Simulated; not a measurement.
# AlAu (Pm-3m): relaxing the cell for a phonon run

Wanted: the relaxed cell of AlAu (Pm-3m).

Calculated with an electronic-structure code; DFT PBEsol, scalar-relativistic, plane waves, PAW; PAW set soft_1.

## (1) The starting structure

It takes space group Pm-3m (No. 221, cubic). The conventional cell has a = 3.224 Å, b = 3.224 Å, c = 3.224 Å, α = 90.00°, β = 90.00°, γ = 90.00°. Al has 8 Au at 2.79 Å nearest. Nearest to Au lie 8 Al at 2.79 Å. Farther neighbours are not listed.

## (2) Probe on a coarse mesh

A quick single point on a coarse mesh tells whether the cell has a gap and how far it is from rest, which sets the k mesh and smearing that follow.

Contents of input.yaml:

```yaml
crystal:
  lattice:
    - [3.223942, 0.0, 0.0]
    - [0.0, 3.223942, 0.0]
    - [0.0, 0.0, 3.223942]
  atoms:
    - { symbol: Al, position: [0.0, 0.0, 0.0] }
    - { symbol: Au, position: [0.5, 0.5, 0.5] }
kpoints:
  mp_grid: { grid: [6, 6, 6] }
hamiltonian:
  xc: pbesol
  pseudopotentials: { kind: paw, paw: { folder: soft_1 }, xc_functional: pbe }
scf:
  occupations: { method: gaussian, width: 0.1 }
output:
  forces: true
  stress: true
  eigenvalues: true
```

The run is started by

```console
dft run input.yaml --threads 4 --pin off --max-ram 10240MiB --backend cpu --events-out ev --progress --plain --runs-dir out
```

Numbers of over 12 decimals in the logs are rounded to 6 here.

The program printed:

```text
Engine: dft, x86_64-unknown-linux-gnu
Pseudopotentials: kind: paw
Pseudopotential: Al, paw, valence charge 3, recommended cutoff 420 eV (normal), soft_1/Al.paw
Pseudopotential: Au, paw, valence charge 19, recommended cutoff 420 eV (normal), soft_1/Au.paw
Functional definition: PBEsol
  exchange = pbesol_x
  correlation = pbesol_c
Crystal: 2 atoms, lattice volume = 33.509 Å³
[...]
--- Band table (eV; the first three rows and the last of 20) ---
  k-point 0: bands = [... 7 lower, 10.3601, 10.3601, 10.3601, 17.8657, 17.8657, 17.8657, 21.6779, 22.4079]
  k-point 1: bands = [... 7 lower, 10.1075, 10.1075, 10.3882, 15.4152, 18.5416, 18.5416, 21.9790, 22.2028]
  k-point 2: bands = [... 7 lower, 9.6685, 9.6685, 10.4450, 12.6817, 20.2510, 20.2510, 21.1672, 22.8985]
  k-point 19: bands = [... 7 lower, 11.2428, 11.2428, 14.6152, 15.9456, 15.9456, 15.9456, 17.1449, 18.6353]
[key lines of the parts left out:]
SCF converged after 6 iterations
Free energy (F): -13533.967504 eV
Fermi energy:    15.076036 eV
P = ⅓ Tr σ = -5.2941 GPa (-52.941 kbar)
```

It took 0.27 s on 4 threads of Intel Xeon 6975P-C (Granite Rapids), shared host; peak memory 0.32 GiB.

This step gave:

```yaml
pressure: -5.294 GPa
volume_per_atom: 16.75 Å³
gap_on_the_k_mesh: 0 eV
```

The coarse mesh shows no gap and a pressure of -5.3 GPa.

## (3) Bringing the structure to rest

Harmonic phonons are second derivatives at a point where the forces vanish, and they are wanted at zero stress, so atoms and cell are relaxed first.

input.yaml, the sections that differ from step 2:

```yaml
kpoints:
  mp_grid: { grid: [14, 14, 14] }
output:
  forces: true
  stress: true
  eigenvalues: true
  write_density: true
  write_potential: true
  elf: true
  volumetric_format: npy
relax:
  adjacent_minimum: "off"
  f_tol: 0.005
  max_steps: 80
  cell: { stress_tol: 0.05 }
# crystal, hamiltonian, scf: as in step 2
```

The program printed:

```text
[...]
Crystal: 2 atoms, lattice volume = 33.509 Å³
Basis set: ecut = 420 eV, 691 PW (Γ), exchange–correlation on 48×48×48 points (8 copies of the dense FFT grid, shifted against one another)
Bands: 15, of which v1, the nominal top of the filled ones, is band 11 counted from 1 (10 counted from 0)
Symmetry: 48 space group operations
[...]
k-points: 120 of 2744
[...]
SCF iter   1: F=—  HF=-13535.250820 eV  |F-HF|=—  |Δ(HF+E_count)|=         —  Δρ=1.08e-1  dr2=5.29e0  ethr=3.10e-3  ⟨swp⟩=4.2  Hψ=8326  notcnv=0
[...]
SCF iter   7: F=-13533.936840 eV  HF=-13533.936840 eV  |F-HF|=1.06e-10  |Δ(HF+E_count)|=  1.82e-10  Δρ=5.01e-7  dr2=1.22e-10  ethr=1.58e-11  ⟨swp⟩=4.0  Hψ=8808  notcnv=0
SCF 1 converged in 7 iterations: F = -13533.936840 eV  dr2 = 1.22e-10
[...]
relax step   1: F+E_penalty+E_count = -13533.93683987 eV  Δ(F+E_penalty+E_count) = +0.000e0 eV  max|allowed force component| = 1.169e-28 eV/Å  Δτ_max = 0.0000 Å  P = -4.941 GPa  Ω = 33.509 Å³  (7 SCF iters, dr2 threshold 1.00e-7 eV, accepted)
Crystal: 2 atoms, lattice volume = 30.950 Å³
Basis set: ecut = 420 eV, 619 PW (Γ), exchange–correlation on 48×48×48 points (8 copies of the dense FFT grid, shifted against one another)
[...]
iter 1 solved again at ethr=2.16e-4 eV; its pass at ethr=3.10e-3 eV (dr2=4.75e-2 eV) is discarded
[...]
SCF iter   6: F=-13533.944129 eV  HF=-13533.944129 eV  |F-HF|=4.91e-11  |Δ(HF+E_count)|=   9.59e-9  Δρ=1.23e-6  dr2=3.01e-10  ethr=3.43e-10  ⟨swp⟩=5.4  Hψ=9446  notcnv=0
SCF 2 converged in 6 iterations: F = -13533.944129 eV  dr2 = 3.01e-10
relax step   2: F+E_penalty+E_count = -13533.94412897 eV  Δ(F+E_penalty+E_count) = -7.289e-3 eV  max|allowed force component| = 2.153e-30 eV/Å  Δτ_max = 0.0000 Å  P = +4.989 GPa  Ω = 30.950 Å³  energy of the carried Pulay correction = +6.067e-4 eV  (6 SCF iters, dr2 threshold 2.00e-7 eV, accepted)
Crystal: 2 atoms, lattice volume = 32.185 Å³
[...]
SCF iter   5: F=-13533.960292 eV  HF=-13533.960292 eV  |F-HF|=3.02e-9  |Δ(HF+E_count)|=   5.57e-7  Δρ=1.31e-5  dr2=1.22e-8  ethr=9.09e-10  ⟨swp⟩=8.6  Hψ=11871  notcnv=0
SCF 3 converged in 5 iterations: F = -13533.960292 eV  dr2 = 1.22e-8
relax step   3: F+E_penalty+E_count = -13533.96029239 eV  Δ(F+E_penalty+E_count) = -1.616e-2 eV  max|allowed force component| = 4.421e-30 eV/Å  Δτ_max = 0.0000 Å  P = -0.469 GPa  Ω = 32.185 Å³  energy of the carried Pulay correction = +3.080e-4 eV  (5 SCF iters, dr2 threshold 2.00e-7 eV, accepted)
[...]
relax step   4: F+E_penalty+E_count = -13533.96049761 eV  Δ(F+E_penalty+E_count) = -2.052e-4 eV  max|allowed force component| = 9.351e-30 eV/Å  Δτ_max = 0.0000 Å  P = -0.012 GPa  Ω = 32.067 Å³  energy of the carried Pulay correction = +3.360e-4 eV  (4 SCF iters, dr2 threshold 2.00e-7 eV, accepted)
[...]
SCF iter   5: F=-13533.960185 eV  HF=-13533.960185 eV  |F-HF|=1.27e-11  |Δ(HF+E_count)|=  7.15e-10  Δρ=4.34e-7  dr2=1.52e-11  ethr=1.00e-12  ⟨swp⟩=4.0  Hψ=8421  notcnv=0
SCF 5 converged in 5 iterations: F = -13533.960185 eV  dr2 = 1.52e-11
relax step   5: F+E_penalty+E_count = -13533.96018495 eV  Δ(F+E_penalty+E_count) = +3.127e-4 eV  max|allowed force component| = 4.059e-30 eV/Å  Δτ_max = 0.0000 Å  P = -0.016 GPa  Ω = 32.067 Å³  stress off target by 1.61e-2 GPa  SCF on the basis re-selected at this cell (its energy is not comparable with the rows above)  (5 SCF iters)
basis re-selected at this cell: Δ(F+E_penalty+E_count) = +3.127e-4 eV, ΔP = -0.004 GPa vs the last step (what re-selecting the basis moved, of the pressure what is left beyond the Pulay correction that the steps carried, after the strain that the cell walked since its last selection, with what the two solves' SCF thresholds leave and, on support functions, any second-order correction that the steps lacked; it is no m [...]
SCF converged after 5 iterations
Free energy (F): -13533.960185 eV
[...]
Internal energy: -13533.955492 eV  (E = F + TS)
E sigma→0 (E₀):  -13533.957839 eV
Entropy (-TS):   -0.004693 eV (-2.346 meV/atom)
Fermi energy:    16.000368 eV
[...]
--- Stress (GPa, compression-positive) ---
       -0.016067       0.000000       0.000000
        0.000000      -0.016067       0.000000
        0.000000       0.000000      -0.016067
  P = ⅓ Tr σ = -0.0161 GPa (-0.161 kbar)
--- Band table (eV; the first three rows and the last of 120) ---
  k-point 0: bands = [... 7 lower, 11.0953, 11.0953, 11.0953, 18.7822, 18.7822, 18.7822, 23.0742, 23.4007]
  k-point 1: bands = [... 7 lower, 11.0385, 11.0385, 11.1013, 18.1107, 18.9184, 18.9184, 23.2393, 23.3014]
  k-point 2: bands = [... 7 lower, 10.8862, 10.8862, 11.1183, 16.7863, 19.3091, 19.3091, 23.0287, 23.3770]
  k-point 119: bands = [... 7 lower, 12.0483, 12.0483, 15.6342, 16.7237, 16.7237, 16.7237, 18.2486, 19.7069]
--- Relaxed structure (4 steps of the walk, 4 accepted, 1 SCFs on fresh bases) ---
  F+E_penalty+E_count = -13533.96018495 eV   max|allowed force component| = 4.059e-30 eV/Å   (the final SCF, on the basis selected at the relaxed cell)
  cell:  # Å, volume = 32.0671 Å³
    - [3.177019, 0, 0]
    - [0, 3.177019, 0]
    - [0, 0, 3.177019]
  atoms:
    - { symbol: Al, position: [0, 0, 0] }
    - { symbol: Au, position: [0.5, 0.5, 0.5] }
```

It took 3 s on 4 threads; peak memory 0.43 GiB.

The steps of the relaxation:

```csv
step,energy less that of the first step (eV),largest force component (eV/Å),pressure (GPa),volume (Å³)
1,0.0000,0.0000,-4.94,33.51
2,-0.0073,0.0000,4.99,30.95
3,-0.0235,0.0000,-0.47,32.18
4,-0.0237,0.0000,-0.01,32.07
5*,-0.0233,0.0000,-0.02,32.07
```

Relaxation steps marked * repeat the geometry before them on a plane-wave basis chosen anew for their cell, so energy and pressure can jump there.

The run keeps the 48 symmetry operations that it works with, so distortions that break them were not tested.

```csv
"conventional cell, symmetrised",before,after,change
a (Å),3.224,3.177,-1.5 %
b (Å),3.224,3.177,-1.5 %
c (Å),3.224,3.177,-1.5 %
volume (Å³/atom),16.75,16.03,-4.3 %
```

The relaxed structure:

```cif
data_structure
_symmetry_space_group_name_H-M 'P 1'
_symmetry_Int_Tables_number 1
_cell_length_a 3.1770
_cell_length_b 3.1770
_cell_length_c 3.1770
_cell_angle_alpha 90.000
_cell_angle_beta 90.000
_cell_angle_gamma 90.000
_cell_volume 32.07
loop_
_atom_site_label
_atom_site_type_symbol
_atom_site_fract_x
_atom_site_fract_y
_atom_site_fract_z
_atom_site_occupancy
Al1 Al 0.00000 0.00000 0.00000 1
Au2 Au 0.50000 0.50000 0.50000 1
```

This step gave:

```
pressure        : -0.01607 GPa
volume per atom : 16.03 Å³
```

Valence density in the ac plane at fractional y = 0.000, with atoms of Al within 0.2 Å of it. It is the smooth field of the valence electrons, not physical close to the nuclei.

Ten even steps from '_' (0.05 e/Å³) to '@' (0.22 e/Å³):
```
____::==####****++****####==::__
..::--**##%%##******##%%##**--::
====**%%%%%%##******##%%%%%%**==
**####%%%%%%##########%%%%%%####
####%%%%%%%%##########%%%%%%%%##
****########%%%%%%%%%%########**
++******####%%@@@@@@%%####******
++++****####%%@@@@@@%%####****++
++******####%%@@@@@@%%####******
****########%%%%%%%%%%########**
####%%%%%%%%##########%%%%%%%%##
**####%%%%%%##########%%%%%%####
====**%%%%%%##******##%%%%%%**==
..::--**##%%##******##%%##**--::
____::==####****++****####==::__
____..==**##**++++++**##**==..__
```
Columns run along a (3.2 Å), rows up along c (3.2 Å). Atoms in or near the plane, at fractional coordinates: Al at (0.00, 0.00).

ELF in the ac plane at fractional y = 0.000, with atoms of Al within 0.2 Å of it. It is the smooth field of the valence electrons, not physical close to the nuclei.

Values, 16 rows by 16 columns:
```
0.22 0.07 0.03 0.13 0.31 0.40 0.37 0.32 0.30 0.32 0.37 0.40 0.31 0.13 0.03 0.07
0.00 0.03 0.09 0.25 0.41 0.44 0.38 0.33 0.31 0.33 0.38 0.44 0.41 0.25 0.09 0.03
0.10 0.13 0.25 0.41 0.47 0.44 0.37 0.31 0.29 0.31 0.37 0.44 0.47 0.41 0.25 0.13
0.26 0.31 0.41 0.47 0.47 0.40 0.33 0.28 0.27 0.28 0.33 0.40 0.47 0.47 0.41 0.31
0.39 0.40 0.44 0.44 0.40 0.34 0.28 0.25 0.24 0.25 0.28 0.34 0.40 0.44 0.44 0.40
0.36 0.37 0.38 0.37 0.33 0.28 0.24 0.22 0.21 0.22 0.24 0.28 0.33 0.37 0.38 0.37
0.32 0.32 0.33 0.31 0.28 0.25 0.22 0.20 0.19 0.20 0.22 0.25 0.28 0.31 0.33 0.32
0.29 0.30 0.31 0.29 0.27 0.24 0.21 0.19 0.19 0.19 0.21 0.24 0.27 0.29 0.31 0.30
0.32 0.32 0.33 0.31 0.28 0.25 0.22 0.20 0.19 0.20 0.22 0.25 0.28 0.31 0.33 0.32
0.36 0.37 0.38 0.37 0.33 0.28 0.24 0.22 0.21 0.22 0.24 0.28 0.33 0.37 0.38 0.37
0.39 0.40 0.44 0.44 0.40 0.34 0.28 0.25 0.24 0.25 0.28 0.34 0.40 0.44 0.44 0.40
0.26 0.31 0.41 0.47 0.47 0.40 0.33 0.28 0.27 0.28 0.33 0.40 0.47 0.47 0.41 0.31
0.10 0.13 0.25 0.41 0.47 0.44 0.37 0.31 0.29 0.31 0.37 0.44 0.47 0.41 0.25 0.13
0.00 0.03 0.09 0.25 0.41 0.44 0.38 0.33 0.31 0.33 0.38 0.44 0.41 0.25 0.09 0.03
0.22 0.07 0.03 0.13 0.31 0.40 0.37 0.32 0.30 0.32 0.37 0.40 0.31 0.13 0.03 0.07
0.81 0.22 0.00 0.10 0.26 0.39 0.36 0.32 0.29 0.32 0.36 0.39 0.26 0.10 0.00 0.22
```
Columns run along a (3.2 Å), rows up along c (3.2 Å). Atoms in or near the plane, at fractional coordinates: Al at (0.00, 0.00).

Electrostatic potential energy in the ac plane at fractional y = 0.000, with atoms of Al within 0.2 Å of it. With pseudopotentials it is smooth inside the atoms' cores, unlike the true potential.

Ten even steps from '_' (-3 eV) to '@' (25 eV):
```
@@@@==____--++******++--____==@@
++==..__..==**********==..__..==
________--++****##****++--______
____..--++****######****++--..__
----==++****##########****++==--
++++******##############******++
********##################******
******######################****
********##################******
++++******##############******++
----==++****##########****++==--
____..--++****######****++--..__
________--++****##****++--______
++==..__..==**********==..__..==
@@@@==____--++******++--____==@@
@@@@++____--++******++--____++@@
```
Columns run along a (3.2 Å; values clipped at the 3rd and 97th percentile), rows up along c (3.2 Å). Atoms in or near the plane, at fractional coordinates: Al at (0.00, 0.00).

In this step the volume went from 16.75 to 16.03 Å³/atom.

## (4) Relaxing to small forces for the phonons

Phonons need a cell at rest on their own settings, so the relaxation is repeated with tight tolerances on forces and stress, using the mesh and the filling of the phonon run that follows.

Contents of input.yaml:

```yaml
crystal:
  lattice:
    - [3.1770188961, 0.0, 0.0]
    - [0.0, 3.1770188961, 0.0]
    - [0.0, 0.0, 3.1770188961]
  atoms:
    - { symbol: Al, position: [0.0, 0.0, 0.0] }
    - { symbol: Au, position: [0.5, 0.5, 0.5] }
kpoints:
  mp_grid: { grid: [16, 16, 16] }
hamiltonian:
  xc: pbesol
  pseudopotentials: { kind: paw, paw: { folder: soft_1 }, xc_functional: pbe }
scf:
  occupations: { method: methfessel_paxton, width: 0.2 }
output:
  forces: true
  stress: true
  eigenvalues: true
relax:
  adjacent_minimum: "off"
  f_tol: 0.001
  max_steps: 60
  cell: { stress_tol: 0.01 }
```

The program printed:

```text
[...]
Crystal: 2 atoms, lattice volume = 32.067 Å³
Basis set: ecut = 420 eV, 619 PW (Γ), exchange–correlation on 48×48×48 points (8 copies of the dense FFT grid, shifted against one another)
Bands: 15, of which v1, the nominal top of the filled ones, is band 11 counted from 1 (10 counted from 0)
[... 1 set-up line as in the run before ...]
[...]
k-points: 165 of 4096
[...]
k-point 164: bands = [... 7 lower, 12.0463, 12.0463, 15.6239, 16.7183, 16.7183, 16.7183, 18.2421, 19.6988]
--- Relaxed structure (3 steps of the walk, 3 accepted, 1 SCFs on fresh bases) ---
[...]
cell:  # Å, volume = 32.0780 Å³
    - [3.177380, 0, 0.0]
    - [0, 3.177380, 0]
    - [0.0, 0, 3.177380]
  atoms:
    - { symbol: Al, position: [0, 0, 0] }
    - { symbol: Au, position: [0.500000, 0.500000, 0.500000] }
[key lines of the parts left out:]
SCF converged after 5 iterations
Free energy (F): -13533.959062 eV
Fermi energy:    15.997068 eV
P = ⅓ Tr σ = 0.0000 GPa (0.000 kbar)
```

It took 2.8 s on 4 threads; peak memory 0.44 GiB; 9.3 s of CPU time.

Little changed from the start: no atom moved by 0.005 Å and no cell edge by 0.1 %.

This step gave:

* pressure: 3.75e-5 GPa
* volume per atom: 16.04 Å³

The forces vanish by symmetry and the pressure is 0.000 GPa, within the tolerances set. The cell now holds 16.04 Å³/atom.

## (5) Outcome

```json
{
 "space group after relaxation (within 0.01 Å)": "Pm-3m",
 "lattice constant a": "3.177 Å",
 "lattice constant b": "3.177 Å",
 "lattice constant c": "3.177 Å",
 "volume per atom": "16.0 Å³"
}
```

What this shows: The forces vanish by symmetry and the pressure is 0.000 GPa, within the tolerances set. The cell now holds 16.04 Å³/atom. The relaxation keeps the symmetry of its start, so it says nothing on stability against lower symmetry. Spin-orbit coupling is left out, which can matter for the heavy elements here. The PAW files were made for PBE and serve the other functionals too.

[Logs are printed without paths, hosts, clocks, repeated set-up lines and the standing remarks that a program may print on its own settings, such as how far it seeks lower states.]

[Hosts, paths, dates, database ids (printed as entryN), source tags and the programs' standing remarks are cut or masked in the printed files.]
